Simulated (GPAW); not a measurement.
# Calculated records

## LiF (Griceite): one start, several treatments of the self-energy

Symmetry: Fm-3m, No. 225, cubic system. Conventional cell: a = 4.028 Å, b = 4.028 Å, c = 4.028 Å, α = 90.00°, β = 90.00°, γ = 90.00°. Nearest to Li lie 6 F at 2.01 Å. F has 6 Li at 2.01 Å nearest. Farther neighbours and most contacts between anions are not listed.

```
method                         : DFT, PBE, plane waves, PAW (and 1 further level or step)
program                        : GPAW 26.7.0
settings of one run            : cutoff 600 eV, GPAW PAW setups 1.2.1 data release, 6×6×6 k-mesh, nbands 61
cost                           : 3 runs, 58 s in all on 4 MPI ranks of Arm Neoverse V1, shared host (the runs of this entry)
notes                          : The cell and positions come from the Crystallography Open Database and are kept as given unless a step says otherwise. Bands and cutoff are finite, so the gap is not at the basis limit. The miss can reach some tenths of an eV and take either sign; the mesh is an error of its own.
G0W0, Godby-Needs plasmon pole : 13.213 eV
G0W0 with rALDA vertex         : 13.410 eV
known limits                   : not at the basis limit
```

G0W0 with rALDA vertex: +0.197 eV against G0W0, Godby-Needs plasmon pole, at other bands or cutoff, so not like for like. With the rALDA kernel as a vertex the gap is 12.77 eV (in the polarisability), 13.74 eV (in the self-energy) and 13.32 eV (in both), against 13.21 eV without.

[Paths, hosts, dates, memory and timing lines, banners, echoed tables and standing remarks are left out of the program output.]

[Logs are printed without paths, hosts, clocks, repeated set-up lines and the standing remarks that a program may print on its own settings, such as how far it seeks lower states.]

[Runs of the session that timed out or met a known fault of the program may be left out.]

[Hosts, paths, dates, database ids (printed as entryN), source tags and the programs' standing remarks are cut or masked in the printed files.]
